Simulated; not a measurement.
G0W0 rungs for MgIn2O4 (Fd-3m).

Symmetry: Fd-3m, No. 227, cubic system. The conventional cell has a = 9.060 Å, b = 9.060 Å, c = 9.060 Å, α = 90.00°, β = 90.00°, γ = 90.00°. Nearest to Mg lie 4 O at 2.05 Å. Nearest to In lie 6 O at 2.21 Å. O has 1 Mg at 2.05 Å and 3 In at 2.21 Å nearest. Farther neighbours and most contacts between anions are not listed.

```cif
data_structure
_symmetry_space_group_name_H-M 'P 1'
_symmetry_Int_Tables_number 1
_cell_length_a 6.4062
_cell_length_b 6.4062
_cell_length_c 6.4062
_cell_angle_alpha 60.000
_cell_angle_beta 60.000
_cell_angle_gamma 60.000
_cell_volume 185.90
loop_
_atom_site_label
_atom_site_type_symbol
_atom_site_fract_x
_atom_site_fract_y
_atom_site_fract_z
_atom_site_occupancy
Mg1 Mg 0.75000 0.75000 0.75000 1
Mg2 Mg 0.50000 0.50000 0.50000 1
In3 In 0.62500 0.12500 0.12500 1
In4 In 0.12500 0.12500 0.12500 1
In5 In 0.12500 0.62500 0.12500 1
In6 In 0.12500 0.12500 0.62500 1
O7 O 0.36912 0.36912 0.36912 1
O8 O 0.35737 0.88088 0.88088 1
O9 O 0.88088 0.88088 0.35737 1
O10 O 0.88088 0.35737 0.88088 1
O11 O 0.36912 0.36912 0.89263 1
O12 O 0.36912 0.89263 0.36912 1
O13 O 0.88088 0.88088 0.88088 1
O14 O 0.89263 0.36912 0.36912 1
```

The cell and positions are those that the Materials Project relaxed with its own functionals (PBE, PBE+U or r2SCAN), kept fixed. PAW set soft_2, made with PBE.

Runs so far (start LDA, default PAW files, 4×4×4 mesh). Times are wall times on 1 × NVIDIA H100 80GB HBM3 (shared by 6 runs) with 3 threads of AMD EPYC 7R13 (Zen 3), shared host, good to a factor of about two.

```tsv
bands summed	cutoff (eV)	gap on the mesh (eV)	time
227	54	2.944	17 s
533	108	3.058	33 s
```

Question: What should the next rung give, with 1079 bands and screening to 180 eV, and where is the limit?

The error falls about as one over the bands when the cutoff rises with them. A line through the two highest rungs given predicts 3.100 eV; the run gave 3.193 eV, a miss of 0.093 eV, so the law fails here: the steps don't follow it yet. The two highest rungs put the limit near 3.326 eV, the pair below near 3.142 eV; neither can be trusted until a further rung is run.

Gaps are over the mesh's points; an edge off the mesh would be missed. Limits: not at the basis limit; no spin-orbit coupling.

[Paths, hosts, dates, memory and timing lines, banners, echoed tables and standing remarks are left out of the program output.]

[Logs are printed without paths, hosts, clocks, repeated set-up lines and the standing remarks that a program may print on its own settings, such as how far it seeks lower states.]

[Runs of the session that timed out or met a known fault of the program may be left out.]

[Cells called generated may have been cut or substituted from an entry of the Crystallography Open Database or the Materials Project.]

[Hosts, paths, dates, database ids (printed as entryN), source tags and the programs' standing remarks are cut or masked in the printed files.]
